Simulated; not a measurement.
## V_Zn in ZnS (F-43m), charge 0

One charge state (0) of a vacancy in ZnS (F-43m), run in a cell of 54 host atoms with 1 Zn taken out.

Calculated with an electronic-structure code; plane-wave PAW DFT, r2SCAN; relaxation and single points of a defect supercell.

### 1. The structure

The cell holds 53 atoms: 26 Zn and 27 S. Its edges and angles: a = 11.778 Å, b = 11.778 Å, c = 11.778 Å, α = 60.0°, β = 60.0°, γ = 60.0°. It derives from ZnS (space group F-43m). Nearest the centre at fractional (0.667, 0.333, 0.667): S22 at 2.40 Å, S28 at 2.40 Å, S24 at 2.40 Å, S40 at 2.40 Å, Zn37 at 3.93 Å, Zn35 at 3.93 Å, Zn41 at 3.93 Å, Zn29 at 3.93 Å.

Coordinates:

```xyz
53
Lattice="0.0000 8.3280 8.3280 8.3280 0.0000 8.3280 8.3280 8.3280 0.0000" Properties=species:S:1:pos:R:3 pbc="T T T"
Zn    0.0000    0.0000    0.0000
S     4.1640    4.1640    4.1640
Zn    2.7760    2.7760    0.0000
S     6.9400    6.9400    4.1640
Zn    5.5520    5.5520    0.0000
S     9.7161    9.7161    4.1640
Zn    2.7760    0.0000    2.7760
S     6.9400    4.1640    6.9400
Zn    5.5520    2.7760    2.7760
S     9.7161    6.9400    6.9400
Zn    8.3280    5.5520    2.7760
S    12.4921    9.7161    6.9400
Zn    5.5520    0.0000    5.5520
S     9.7161    4.1640    9.7161
Zn    8.3280    2.7760    5.5520
S    12.4921    6.9400    9.7161
Zn   11.1041    5.5520    5.5520
S    15.2681    9.7161    9.7161
Zn    0.0000    2.7760    2.7760
S     4.1640    6.9400    6.9400
Zn    2.7760    5.5520    2.7760
S     6.9400    9.7161    6.9400
Zn    5.5520    8.3280    2.7760
S     9.7161   12.4921    6.9400
Zn    2.7760    2.7760    5.5520
S     6.9400    6.9400    9.7161
Zn    5.5520    5.5520    5.5520
S     9.7161    9.7161    9.7161
Zn    8.3280    8.3280    5.5520
S    12.4921   12.4921    9.7161
Zn    5.5520    2.7760    8.3280
S     9.7161    6.9400   12.4921
Zn    8.3280    5.5520    8.3280
S    12.4921    9.7161   12.4921
Zn   11.1041    8.3280    8.3280
S    15.2681   12.4921   12.4921
Zn    0.0000    5.5520    5.5520
S     4.1640    9.7161    9.7161
Zn    2.7760    8.3280    5.5520
S     6.9400   12.4921    9.7161
Zn    5.5520   11.1041    5.5520
S     9.7161   15.2681    9.7161
Zn    2.7760    5.5520    8.3280
S     6.9400    9.7161   12.4921
Zn    5.5520    8.3280    8.3280
S     9.7161   12.4921   12.4921
S    12.4921   15.2681   12.4921
Zn    5.5520    5.5520   11.1041
S     9.7161    9.7161   15.2681
Zn    8.3280    8.3280   11.1041
S    12.4921   12.4921   15.2681
Zn   11.1041   11.1041   11.1041
S    15.2681   15.2681   15.2681
```

Screening for the image-charge correction: ε∞ = 6.09, ε0 = 9.21, computed on the host (DFPT, PBEsol, on the r2SCAN cell), and a cell off the functional's own equilibrium shifts the ionic part.

The relaxed host is scaled by +3.0 % along all axes; the dielectric constants are those of the unstrained host.

The cell's shortest repeat is 11.8 Å.

### 2. Geometry, r2SCAN

Random displacements of about 0.05 Å break the site symmetry at the start, so that the relaxation can reach a distorted minimum if there is one. Forces are taken at one point at (¼, ¼, ¼).

A first try with fixed occupations did not converge (100 cycles in all, 2.8 min). This run has a Fermi–Dirac width of 0.01 eV.

q0.relax_smeared/input.yaml

```yaml
crystal:
  lattice:
    - [0.0, 2.77601606, 2.77601606]
    - [2.77601606, 0.0, 2.77601606]
    - [2.77601606, 2.77601606, 0.0]
  atoms:
    - { symbol: Zn, position: [0.0, 0.0, 0.0] }
    - { symbol: S, position: [0.75, 0.75, 0.75] }
  supercell: [3, 3, 3]
  defects: [{ vacancy: 46 }]
basis:
  ecutwfc: 500
  xc_grid: 2
hamiltonian:
  xc: r2scan
  pseudopotentials: { kind: paw, paw: { folder: soft_1 } }
kpoints:
  mp_grid: { grid: [1, 1, 1], shift: [0.25, 0.25, 0.25] }
scf:
  occupations: { method: fermi_dirac, width: 0.01 }
  max_iter: 100
output:
  forces: true
  charged_corrections: { epsilon: 6.09, static_epsilon: 9.21 }
relax:
  f_tol: 0.02
  max_steps: 80
  random_displacement: { amplitude: 0.05, seed: 7404 }
checkpoint:
  write: "../q0.relax_smeared.run"
  compress: false
  write_wavefunctions: true
  write_every: 100000
```

The run is started by

```
$ dft run input.yaml --threads 4 --pin off --max-ram 15073MiB --backend cpu --events-out ev --progress --plain --runs-dir out
```

Numbers of over 12 decimals in the logs are rounded to 6 here.

The program printed:

```text
[... repeated set-up lines and file paths are left out, and long positions are rounded to six places ...]
Engine: dft, aarch64-unknown-linux-gnu
Pseudopotentials: kind: paw
Pseudopotential: Zn, paw, valence charge 12, recommended cutoff 500 eV (meta_gga), soft_1/Zn.paw
Pseudopotential: S, paw, valence charge 6, recommended cutoff 500 eV (meta_gga), soft_1/S.paw
Functional definition: r2SCAN
  parameter k0 = 0.174
  parameter k1 = 0.065
  parameter a1 = 4.9479
  exchange = r2scan_x(k0 = k0, k1 = k1, a1 = a1)
  correlation = r2scan_c
Crystal: 53 atoms, lattice volume = 1155.207 Å³
Basis set: ecut = 500 eV, 29363 PW (Γ), exchange–correlation on 180×180×180 points (8 copies of the dense FFT grid, shifted against one another)
Bands: 290, of which v1, the nominal top of the filled ones, is band 237 counted from 1 (236 counted from 0)
Symmetry: 1 space group operations
k-points: 1
Non-local potential: Zn, projectors of the file, l = 0: 2, l = 1: 2, l = 2: 3, l = 3: 1
Non-local potential: S, projectors of the file, l = 0: 2, l = 1: 2, l = 2: 1
PAW form: soft (Blöchl's): semilocal exchange-correlation on the pseudo side does not see the compensation charge
PAW frozen core: Zn, regenerated for the run's functional (the file was generated under x = pbe(κ = 0.804, μ = 0.219515), c = pbe(β = 0.066725))
PAW frozen core: S, regenerated for the run's functional (the file was generated under x = pbe(κ = 0.804, μ = 0.219515), c = pbe(β = 0.066725))
PAW one-centre angular grid: Zn, 590 points (default); XC on 160 Gauss nodes
PAW one-centre angular grid: S, 302 points (default); XC on 160 Gauss nodes
Initial density: superposition of atomic densities (chi_scale 0.1, normalization cell, long waves kept (reshape's long-wave potential 0.18 eV rms))
Initial wavefunctions: pseudopotential atomic-orbital guess
Functional: x = r2scan, c = r2scan; τ floored in thin density (d = 2e-4 eV/Å³)
SCF iter   1: F=—  HF=-110969.674533 eV  |F-HF|=—  |Δ(HF+E_count)|=         —  Δρ=5.29e-2  dr2=1.79e1  dr2_τ=3.34e-1  ethr=3.10e-3  ⟨swp⟩=7.0  Hψ=1489  notcnv=0  defer=33
preconditioner: auto → Kerker (q_TF=auto, 2.352 Å⁻¹)  [metal: Δε(μ)=0.020 eV  Ē_g=11.309 eV  σ=0.010 eV  W_gap=0.46  n_scr=258 (ndim 8)  ℏωp=23.8 eV  f_vac=0.007  D(μ)=79.14/eV (n_scr^D=868)]
SCF iter   2: F=—  HF=-110967.855660 eV  |F-HF|=—  |Δ(HF+E_count)|=    1.82e0  Δρ=1.96e-2  dr2=4.45e0  dr2_τ=8.33e-2  ethr=3.10e-3  ⟨swp⟩=2.0  Hψ=553  notcnv=0  defer=44
SCF iter   3: F=—  HF=-110968.192456 eV  |F-HF|=—  |Δ(HF+E_count)|=   3.37e-1  Δρ=1.57e-2  dr2=4.54e0  dr2_τ=9.82e-2  ethr=9.38e-4  ⟨swp⟩=3.0  Hψ=555  notcnv=0  defer=44
SCF iter   4: F=—  HF=-110968.155318 eV  |F-HF|=—  |Δ(HF+E_count)|=   3.71e-2  Δρ=1.00e-2  dr2=2.36e0  dr2_τ=5.34e-2  ethr=9.38e-4  ⟨swp⟩=3.0  Hψ=470  notcnv=0  defer=44
SCF iter   5: F=—  HF=-110968.099771 eV  |F-HF|=—  |Δ(HF+E_count)|=   5.55e-2  Δρ=8.07e-3  dr2=1.89e0  dr2_τ=5.04e-2  ethr=4.99e-4  ⟨swp⟩=3.0  Hψ=469  notcnv=0  defer=44
SCF iter   6: F=—  HF=-110968.017176 eV  |F-HF|=—  |Δ(HF+E_count)|=   8.26e-2  Δρ=4.67e-3  dr2=4.94e-1  dr2_τ=5.82e-3  ethr=3.98e-4  ⟨swp⟩=2.0  Hψ=335  notcnv=0  defer=44
SCF iter   7: F=—  HF=-110968.015301 eV  |F-HF|=—  |Δ(HF+E_count)|=   1.88e-3  Δρ=6.88e-3  dr2=1.59e0  dr2_τ=2.53e-2  ethr=1.04e-4  ⟨swp⟩=2.0  Hψ=466  notcnv=0  defer=44  recentre
SCF iter   8: F=—  HF=-110968.026028 eV  |F-HF|=—  |Δ(HF+E_count)|=   1.07e-2  Δρ=3.89e-3  dr2=4.99e-1  dr2_τ=8.66e-3  ethr=1.04e-4  ⟨swp⟩=2.0  Hψ=345  notcnv=0  defer=44
SCF iter   9: F=—  HF=-110968.005616 eV  |F-HF|=—  |Δ(HF+E_count)|=   2.04e-2  Δρ=2.16e-3  dr2=1.60e-1  dr2_τ=1.26e-3  ethr=1.04e-4  ⟨swp⟩=1.0  Hψ=246  notcnv=0  defer=44
SCF iter  10: F=—  HF=-110968.003339 eV  |F-HF|=—  |Δ(HF+E_count)|=   2.28e-3  Δρ=3.48e-3  dr2=3.72e-1  dr2_τ=4.08e-3  ethr=3.38e-5  ⟨swp⟩=2.0  Hψ=247  notcnv=0  defer=44  recentre
SCF iter  11: F=—  HF=-110967.992735 eV  |F-HF|=—  |Δ(HF+E_count)|=   1.06e-2  Δρ=8.23e-4  dr2=2.04e-2  dr2_τ=2.49e-4  ethr=3.38e-5  ⟨swp⟩=1.0  Hψ=246  notcnv=0  defer=44
SCF iter  12: F=—  HF=-110967.993404 eV  |F-HF|=—  |Δ(HF+E_count)|=   6.69e-4  Δρ=1.09e-3  dr2=3.67e-2  dr2_τ=4.58e-4  ethr=4.30e-6  ⟨swp⟩=2.0  Hψ=256  notcnv=0  defer=44
SCF iter  13: F=—  HF=-110967.992571 eV  |F-HF|=—  |Δ(HF+E_count)|=   8.32e-4  Δρ=5.07e-4  dr2=7.40e-3  dr2_τ=8.87e-5  ethr=4.30e-6  ⟨swp⟩=1.0  Hψ=246  notcnv=0  defer=44
SCF iter  14: F=—  HF=-110967.993081 eV  |F-HF|=—  |Δ(HF+E_count)|=   5.09e-4  Δρ=2.48e-4  dr2=1.83e-3  dr2_τ=9.34e-6  ethr=1.56e-6  ⟨swp⟩=1.0  Hψ=290  notcnv=0  defer=44
SCF iter  15: F=—  HF=-110967.993042 eV  |F-HF|=—  |Δ(HF+E_count)|=   3.87e-5  Δρ=4.65e-5  dr2=4.67e-5  dr2_τ=1.91e-6  ethr=3.86e-7  ⟨swp⟩=1.0  Hψ=246  notcnv=0  defer=44
SCF iter  16: F=—  HF=-110967.993044 eV  |F-HF|=—  |Δ(HF+E_count)|=   1.67e-6  Δρ=4.86e-5  dr2=6.96e-5  dr2_τ=9.58e-7  ethr=9.84e-9  ⟨swp⟩=2.0  Hψ=458  notcnv=0  defer=44
SCF iter  17: F=—  HF=-110967.993043 eV  |F-HF|=—  |Δ(HF+E_count)|=   5.97e-7  Δρ=1.91e-5  dr2=1.11e-5  dr2_τ=2.85e-7  ethr=9.84e-9  ⟨swp⟩=2.0  Hψ=247  notcnv=0  defer=44
SCF iter  18: F=-110967.993042 eV  HF=-110967.993043 eV  |F-HF|=1.03e-6  |Δ(HF+E_count)|=   9.07e-8  Δρ=7.79e-6  dr2=1.45e-6  dr2_τ=5.80e-8  ethr=2.11e-9  ⟨swp⟩=3.0  Hψ=770  notcnv=0
SCF 1 converged in 18 iterations: F = -110967.993042 eV  dr2 = 1.45e-6
  greatest PAW one-centre occupation: 0.984 electrons in one spin orbital (limit 2), on the Zn atom at site 36 (counted from 0), in its partial waves of l = 2
relax step   1: F+E_penalty+E_count = -110967.99304206 eV  Δ(F+E_penalty+E_count) = +0.000e0 eV  max|allowed force component| = 6.445e-1 eV/Å  Δτ_max = 0.0000 Å  (18 SCF iters, dr2 threshold 1.00e-5 eV, accepted)
[... the SCF cycles and remarks between the steps are left out from here to the last step ...]
relax step   2: F+E_penalty+E_count = -110968.56904823 eV  Δ(F+E_penalty+E_count) = -5.760e-1 eV  max|allowed force component| = 3.508e-1 eV/Å  Δτ_max = 0.1808 Å  (15 SCF iters, dr2 threshold 2.60e-5 eV, accepted)
relax step   3: F+E_penalty+E_count = -110968.72080943 eV  Δ(F+E_penalty+E_count) = -1.518e-1 eV  max|allowed force component| = 1.637e-1 eV/Å  Δτ_max = 0.2000 Å  (16 SCF iters, dr2 threshold 7.69e-6 eV, accepted)
relax step   4: F+E_penalty+E_count = -110968.75294627 eV  Δ(F+E_penalty+E_count) = -3.214e-2 eV  max|allowed force component| = 6.548e-2 eV/Å  Δτ_max = 0.2000 Å  (17 SCF iters, dr2 threshold 5.83e-6 eV, accepted)
relax step   5: F+E_penalty+E_count = -110968.75043194 eV  Δ(F+E_penalty+E_count) = +2.514e-3 eV  max|allowed force component| = 1.290e-1 eV/Å  Δτ_max = 0.1018 Å  (21 SCF iters, dr2 threshold 6.86e-7 eV, rejected (line search))
relax step   6: F+E_penalty+E_count = -110968.76316398 eV  Δ(F+E_penalty+E_count) = -1.022e-2 eV  max|allowed force component| = 1.883e-2 eV/Å  Δτ_max = 0.0487 Å  (21 SCF iters, accepted)
SCF iter   1: F=—  HF=-110968.760891 eV  |F-HF|=—  |Δ(HF+E_count)|=         —  Δρ=3.45e-4  dr2=1.03e-3  dr2_τ=3.67e-3  ethr=5.81e-6  ⟨swp⟩=6.0  Hψ=845  notcnv=0  defer=44
SCF iter   2: F=—  HF=-110968.763334 eV  |F-HF|=—  |Δ(HF+E_count)|=   2.44e-3  Δρ=1.73e-4  dr2=7.21e-4  dr2_τ=1.24e-5  ethr=2.17e-7  ⟨swp⟩=3.0  Hψ=633  notcnv=0  defer=44
SCF iter   3: F=—  HF=-110968.763204 eV  |F-HF|=—  |Δ(HF+E_count)|=   1.29e-4  Δρ=9.63e-5  dr2=3.24e-4  dr2_τ=1.12e-6  ethr=1.52e-7  ⟨swp⟩=2.0  Hψ=458  notcnv=0  defer=44
SCF iter   4: F=—  HF=-110968.763211 eV  |F-HF|=—  |Δ(HF+E_count)|=   6.37e-6  Δρ=7.81e-5  dr2=2.28e-4  dr2_τ=4.37e-7  ethr=6.83e-8  ⟨swp⟩=1.0  Hψ=246  notcnv=0  defer=44
SCF iter   5: F=—  HF=-110968.763206 eV  |F-HF|=—  |Δ(HF+E_count)|=   4.44e-6  Δρ=6.46e-5  dr2=1.63e-4  dr2_τ=2.93e-7  ethr=4.81e-8  ⟨swp⟩=2.0  Hψ=455  notcnv=0  defer=44
SCF iter   6: F=—  HF=-110968.763206 eV  |F-HF|=—  |Δ(HF+E_count)|=   6.85e-7  Δρ=4.27e-5  dr2=5.66e-5  dr2_τ=2.80e-7  ethr=3.45e-8  ⟨swp⟩=3.0  Hψ=459  notcnv=0  defer=44
SCF iter   7: F=—  HF=-110968.763796 eV  |F-HF|=—  |Δ(HF+E_count)|=   5.91e-4  Δρ=2.26e-5  dr2=1.73e-5  dr2_τ=7.05e-8  ethr=1.19e-8  ⟨swp⟩=3.0  Hψ=459  notcnv=0  defer=44
SCF iter   8: F=—  HF=-110968.763797 eV  |F-HF|=—  |Δ(HF+E_count)|=   5.87e-8  Δρ=1.62e-5  dr2=9.02e-6  dr2_τ=2.41e-8  ethr=3.64e-9  ⟨swp⟩=2.0  Hψ=456  notcnv=0  defer=44
SCF iter   9: F=—  HF=-110968.763796 eV  |F-HF|=—  |Δ(HF+E_count)|=   8.61e-7  Δρ=1.13e-5  dr2=4.33e-6  dr2_τ=1.37e-8  ethr=1.90e-9  ⟨swp⟩=2.0  Hψ=341  notcnv=0  defer=44
SCF iter  10: F=—  HF=-110968.763795 eV  |F-HF|=—  |Δ(HF+E_count)|=   3.77e-7  Δρ=7.84e-6  dr2=1.93e-6  dr2_τ=6.28e-9  ethr=9.14e-10  ⟨swp⟩=2.0  Hψ=391  notcnv=0  defer=44
SCF iter  11: F=—  HF=-110968.763795 eV  |F-HF|=—  |Δ(HF+E_count)|=   1.53e-8  Δρ=5.66e-6  dr2=1.16e-6  dr2_τ=2.29e-9  ethr=4.07e-10  ⟨swp⟩=2.0  Hψ=456  notcnv=0  defer=44
SCF iter  12: F=—  HF=-110968.763795 eV  |F-HF|=—  |Δ(HF+E_count)|=   4.51e-8  Δρ=4.92e-6  dr2=9.20e-7  dr2_τ=1.57e-9  ethr=2.45e-10  ⟨swp⟩=2.0  Hψ=254  notcnv=0  defer=44
SCF iter  13: F=—  HF=-110968.763795 eV  |F-HF|=—  |Δ(HF+E_count)|=   7.50e-8  Δρ=4.05e-6  dr2=6.27e-7  dr2_τ=1.26e-9  ethr=1.94e-10  ⟨swp⟩=2.0  Hψ=264  notcnv=0  defer=44
SCF iter  14: F=—  HF=-110968.763795 eV  |F-HF|=—  |Δ(HF+E_count)|=   6.42e-8  Δρ=3.08e-6  dr2=2.69e-7  dr2_τ=1.07e-9  ethr=1.32e-10  ⟨swp⟩=2.0  Hψ=394  notcnv=0  defer=44
SCF iter  15: F=—  HF=-110968.763795 eV  |F-HF|=—  |Δ(HF+E_count)|=   2.97e-8  Δρ=2.14e-6  dr2=1.46e-7  dr2_τ=4.07e-10  ethr=5.68e-11  ⟨swp⟩=2.0  Hψ=378  notcnv=0  defer=44
SCF iter  16: F=-110968.763795 eV  HF=-110968.763795 eV  |F-HF|=7.75e-8  |Δ(HF+E_count)|=   1.18e-8  Δρ=1.64e-6  dr2=8.90e-8  dr2_τ=2.16e-10  ethr=2.11e-11  ⟨swp⟩=4.0  Hψ=930  notcnv=0
SCF 7 converged in 16 iterations: F = -110968.763795 eV  dr2 = 8.90e-8
relax step   7: F+E_penalty+E_count = -110968.76379497 eV  Δ(F+E_penalty+E_count) = -6.310e-4 eV  max|allowed force component| = 7.673e-3 eV/Å  Δτ_max = 0.0182 Å  (16 SCF iters, accepted)
NSCF: frozen V_eff on 1 k-points
the band table was solved once a step of the walk had ended and its energy, with any forces and stress, was formed, with the checks that follow a solve (1204 applications of the Hamiltonian). They found nothing against the state; [...]
iter 1 solved again at ethr=1.88e-11 eV; its pass at ethr=3.10e-3 eV (dr2=8.91e-8 eV) is discarded
SCF iter   1: F=—  HF=-110968.763795 eV  |F-HF|=—  |Δ(HF+E_count)|=         —  Δρ=1.64e-6  dr2=8.90e-8  dr2_τ=2.16e-10  ethr=1.88e-11  ⟨swp⟩=1.0  Hψ=807  notcnv=0
SCF iter   2: F=-110968.763795 eV  HF=-110968.763795 eV  |F-HF|=6.36e-8  |Δ(HF+E_count)|=   2.43e-9  Δρ=1.51e-6  dr2=6.97e-8  dr2_τ=1.36e-10  ethr=1.88e-11  ⟨swp⟩=3.0  Hψ=768  notcnv=0
SCF 8 converged in 2 iterations: F = -110968.763795 eV  dr2 = 6.97e-8
NSCF: frozen V_eff on 1 k-points
the band table was solved once a step of the walk had ended and its energy, with any forces and stress, was formed, with the checks that follow a solve (916 applications of the Hamiltonian). They found nothing against the state; [...]
SCF converged after 2 iterations
Free energy (F): -110968.763795 eV
Harris-Foulkes:  -110968.763795 eV  (|F-HF|=6.36e-8)
Internal energy: -110968.735854 eV  (E = F + TS)
E sigma→0 (E₀):  -110968.749825 eV
Entropy (-TS):   -0.027941 eV (-0.527 meV/atom)
Fermi energy:    4.345100 eV
--- Per-component energies (eV) ---
  E_band       = -547.781753
  E_kinetic    = 6584.476571
  E_local      = -61868.719883  (includes V_loc(G=0)·N_el)
  E_nonlocal   = 22425.281641
  E_hartree    = 23725.670112
  E_xc         = -4052.137795
  E_vxc        = -3693.569202  (∫ρ·V_xc dr)
  E_paw        = -66490.155275  (= ΣΔE_a)
  E_vpaw       = -11626.796739  (= ΣTr[D̂ρ^β])
  E_aug_tail   = 0.001892  (compensation charges beyond the density's cutoff)
  E_vtau       = 180.209443  (kinetic-family band-sum trace: ∫τ·v_τ [+ j·A + Jᵃ·Aᵃ] dr)
  E_ewald      = -31285.441378
  E_core_change = -7.711740  (= ΣΔE_core)
  E_smearing   = -0.027941  (= −TS)
  E_closure    = 0.000000  (closes the sum)
  Σ components = -110968.763795   (vs F -110968.763795, Δ=0.00e0)
--- Forces (eV/Å), atoms counted from 1 ---
  atom   1  Zn     0.00040449     0.00153794    -0.00122189
  atom   2  S      0.00171290     0.00289037     0.00300075
  [... 8 atoms left out ...]
  atom  11  Zn     0.00111682     0.00052061     0.00010350
  [... 10 atoms left out ...]
  atom  22  S      0.00487258     0.00513819     0.00299952
  [... 1 atom left out ...]
  atom  24  S     -0.00012306     0.00110685    -0.00078876
  atom  25  Zn     0.00125715    -0.00260665    -0.00064092
  [... 2 atoms left out ...]
  atom  28  S     -0.00292852     0.00329842    -0.00315897
  [... 6 atoms left out ...]
  atom  35  Zn     0.00064832    -0.00062863    -0.00225557
  [... 1 atom left out ...]
  atom  37  Zn    -0.00027169     0.00163418    -0.00226257
  [... 2 atoms left out ...]
  atom  40  S      0.00055351    -0.00149269    -0.00155932
  [... 2 atoms left out ...]
  atom  43  Zn     0.00145583     0.00142078     0.00049069
  [... 8 atoms left out ...]
  atom  52  Zn    -0.00013618     0.00235486     0.00019090
  [... 1 atom left out ...]
  max |Σ_I F_I| component: 7.72e-4 eV/Å
--- Band table (eV) ---
  k-point 0: bands = ["-8.8218", "-8.5053", "-8.3456", "-8.3453", [... 282 left out ...] "11.3445", "11.3450", "11.5625", "11.6115"]
--- Relaxed structure (7 steps of the walk, 6 accepted, 0 SCFs on fresh bases) ---
  F+E_penalty+E_count = -110968.76379497 eV   max|allowed force component| = 7.673e-3 eV/Å
  atoms:
    - { symbol: Zn, position: [-0.000768, 0.001143, -0.001099] }
    - { symbol: S, position: [0.250556, 0.250258, 0.250234] }
    [... 8 atoms left out ...]
    - { symbol: Zn, position: [0.001667, 0.332128, 0.664678] }
    [... 10 atoms left out ...]
    - { symbol: S, position: [0.583068, 0.250232, 0.582730] }
    [... 1 atom left out ...]
    - { symbol: S, position: [0.577101, 0.244268, 0.936211] }
    - { symbol: Zn, position: [0.335198, 0.332123, -0.001116] }
    [... 2 atoms left out ...]
    - { symbol: S, position: [0.576975, 0.604084, 0.576668] }
    [... 6 atoms left out ...]
    - { symbol: Zn, position: [0.335106, 0.666366, 0.664751] }
    [... 1 atom left out ...]
    - { symbol: Zn, position: [0.665012, 0.002360, -0.001166] }
    [... 2 atoms left out ...]
    - { symbol: S, position: [0.936770, 0.244180, 0.576733] }
    [... 2 atoms left out ...]
    - { symbol: Zn, position: [0.664968, 0.332126, 0.001291] }
    [... 8 atoms left out ...]
    - { symbol: Zn, position: [0.664970, 0.668851, 0.664680] }
    [... 1 atom left out ...]
```

The job ended after 6.3 min (4 threads of Arm Neoverse V2, shared host; peak memory 2.9 GiB).

Relaxation path:

```tsv
step	energy less that of the first step (eV)	largest force component (eV/Å)
1	0.0000	0.6445
2	-0.5760	0.3508
3	-0.7278	0.1637
4	-0.7599	0.0655
5	-0.7574	0.1290
6	-0.7701	0.0188
7	-0.7708	0.0077
```

Relaxation step 5 was tried and not accepted.

The atoms that moved most (Å, from the sites as typed, ahead of the random displacement, the mean shift of all atoms taken out):

```tsv
atom	dx	dy	dz	length
S28	0.112	-0.109	0.112	0.193
S40	-0.108	0.112	0.111	0.191
S24	0.110	0.110	-0.107	0.189
Zn41	0.040	-0.067	0.040	0.088
Zn45	0.040	0.040	-0.067	0.088
Zn29	-0.067	0.040	0.040	0.088
Zn43	-0.004	-0.004	-0.032	0.032
Zn11	-0.031	-0.004	-0.004	0.032
```

The largest force component ends at 0.0077 eV/Å, within the tolerance of 0.02 eV/Å. The energy fell by 0.77 eV, counted from the randomly displaced start.

The atoms nearest to the centre after the run:

```tsv
atom	distance (Å)
S22	2.410
S24	2.592
S40	2.597
S28	2.604
Zn41	3.861
Zn29	3.864
Zn45	3.865
Zn37	3.905
Zn5	3.908
Zn25	3.908
Zn9	3.912
Zn35	3.914
Zn50	3.916
Zn43	3.924
Zn11	3.927
Zn52	3.930
```

(Continued in part 2 of 2.)

[Logs are printed without paths, hosts, clocks, repeated set-up lines and the standing remarks that a program may print on its own settings, such as how far it seeks lower states.]

[Hosts, paths, dates, database ids (printed as entryN), source tags and the programs' standing remarks are cut or masked in the printed files.]

[A defect's name tells the site on which it was built; relaxed atoms can leave that site.]

[For some hosts the program warned that the k-mesh of the response run may be too coarse for force constants and the static dielectric constant; such warnings are not shown here.]
